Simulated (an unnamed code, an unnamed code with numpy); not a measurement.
# SrC2: Seebeck coefficient, 900 K against p-type doping, fitted and tested on a withheld row

System: SrC2, 1 Sr and 2 C in the cell, space group I4/mmm. Cell as run: a = 4.462, b = 4.462, c = 4.462 Å, angles 125.1, 125.1, 81.4°, 3 atoms. From the study “Carriers in SrC2”.

Method: DFT PBEsol, scalar-relativistic, plane waves, PAW; PAW set soft_1 (unnamed code). Settings shared by all rows: cutoff 420 eV, Gaussian occupations. Semilocal functionals usually give gaps that are too small, and light masses that are too light along with them. Spin–orbit coupling is left out, which can shift and split bands of the heavier elements. The cell is held at the given size, where this functional leaves a pressure of -1.5 GPa; gaps, masses and elastic constants belong to that cell.

Boltzmann transport in rigid bands with a constant relaxation time, without phonon drag. Mean of the diagonal.

Computed values, one withheld:

| p-type doping (cm⁻³) | Seebeck coefficient, 900 K (μV/K) |
| --- | --- |
| 1.000e17 | 584.8 |
| 1.000e18 | 840.9 |
| 3.000e18 | 752.1 |
| 1.000e19 | 649.0 |
| 3.000e19 | 554.4 |
| 1.000e20 | 450.9 |
| 3.000e20 | ? |
| 1.000e21 | 254.7 |

Choose a law, fit it, and give the withheld Seebeck coefficient, 900 K (p-type doping = 3.000e20 cm⁻³).

**Law.** For a non-degenerate semiconductor the Seebeck coefficient moves by (k/e) ln 10 = 198 μV/K for each decade of carriers, a straight line in log10 n. Only rows with |S| over 200 μV/K (a picked bound, near the onset of degeneracy) and past any maximum of |S| are used. In symbols, S = c0 + c1 log10 n, with Seebeck coefficient, 900 K in μV/K.

**Fit.** Least squares on 5 rows: the means are 19.5908 for log10 n and 532.22 for the value; the sums about the means are Sxx = 3.75583 and Sxy = -740.777. So c1 = Sxy/Sxx = -197.234 and c0 = 532.22 − c1 × 19.5908 = 4396.19.

| p-type doping (cm⁻³) | log10 n | computed | fit | computed − fit |
| --- | --- | --- | --- | --- |
| 3.000e18 | 18.477 | 752.1 | 751.90 | 0.20 |
| 1.000e19 | 19 | 649.0 | 648.74 | 0.26 |
| 3.000e19 | 19.477 | 554.4 | 554.66 | -0.26 |
| 1.000e20 | 20 | 450.9 | 451.51 | -0.61 |
| 1.000e21 | 21 | 254.7 | 254.28 | 0.42 |

The slope is -197 μV/K a decade, 99 % of the non-degenerate 198.

**Prediction.** At p-type doping = 3.000e20 cm⁻³, log10 n = 20.477, so the law predicts 357.43 μV/K. The computed value is 356.7 μV/K, 0.73 below the prediction (0.2 % of it). The row lies between fitted rows, so this is an interpolation. The miss is 1.9 times the rms residual of the fit, 0.38.

Wall times in the study that this comes from, which may hold more runs than are used here (unnamed code, PBEsol, SrC2, 3 atoms, cutoff 420 eV), all on 4 threads of Arm Neoverse V2, shared host:

| run | k-mesh | dense mesh | runs | wall time |
| --- | --- | --- | --- | --- |
| SCF | 6×6×6 | – | 1 | 0.51 s |
| relaxation of atoms | 10×10×10 | – | 1 | 5.3 s |
| SCF, dense-mesh levels and bands, from a saved state | 10×10×10 | 14×14×14 | 1 | 3 s |
| SCF and states at listed k-points, from a saved state | 10×10×10 | – | 3 | 1.5 to 2.2 s each |

Each time is that of one step. Some steps read the files of earlier runs, which need not all be listed here.

[Hosts, paths, dates, database ids (printed as entryN), source tags and the programs' standing remarks are cut or masked in the printed files.]
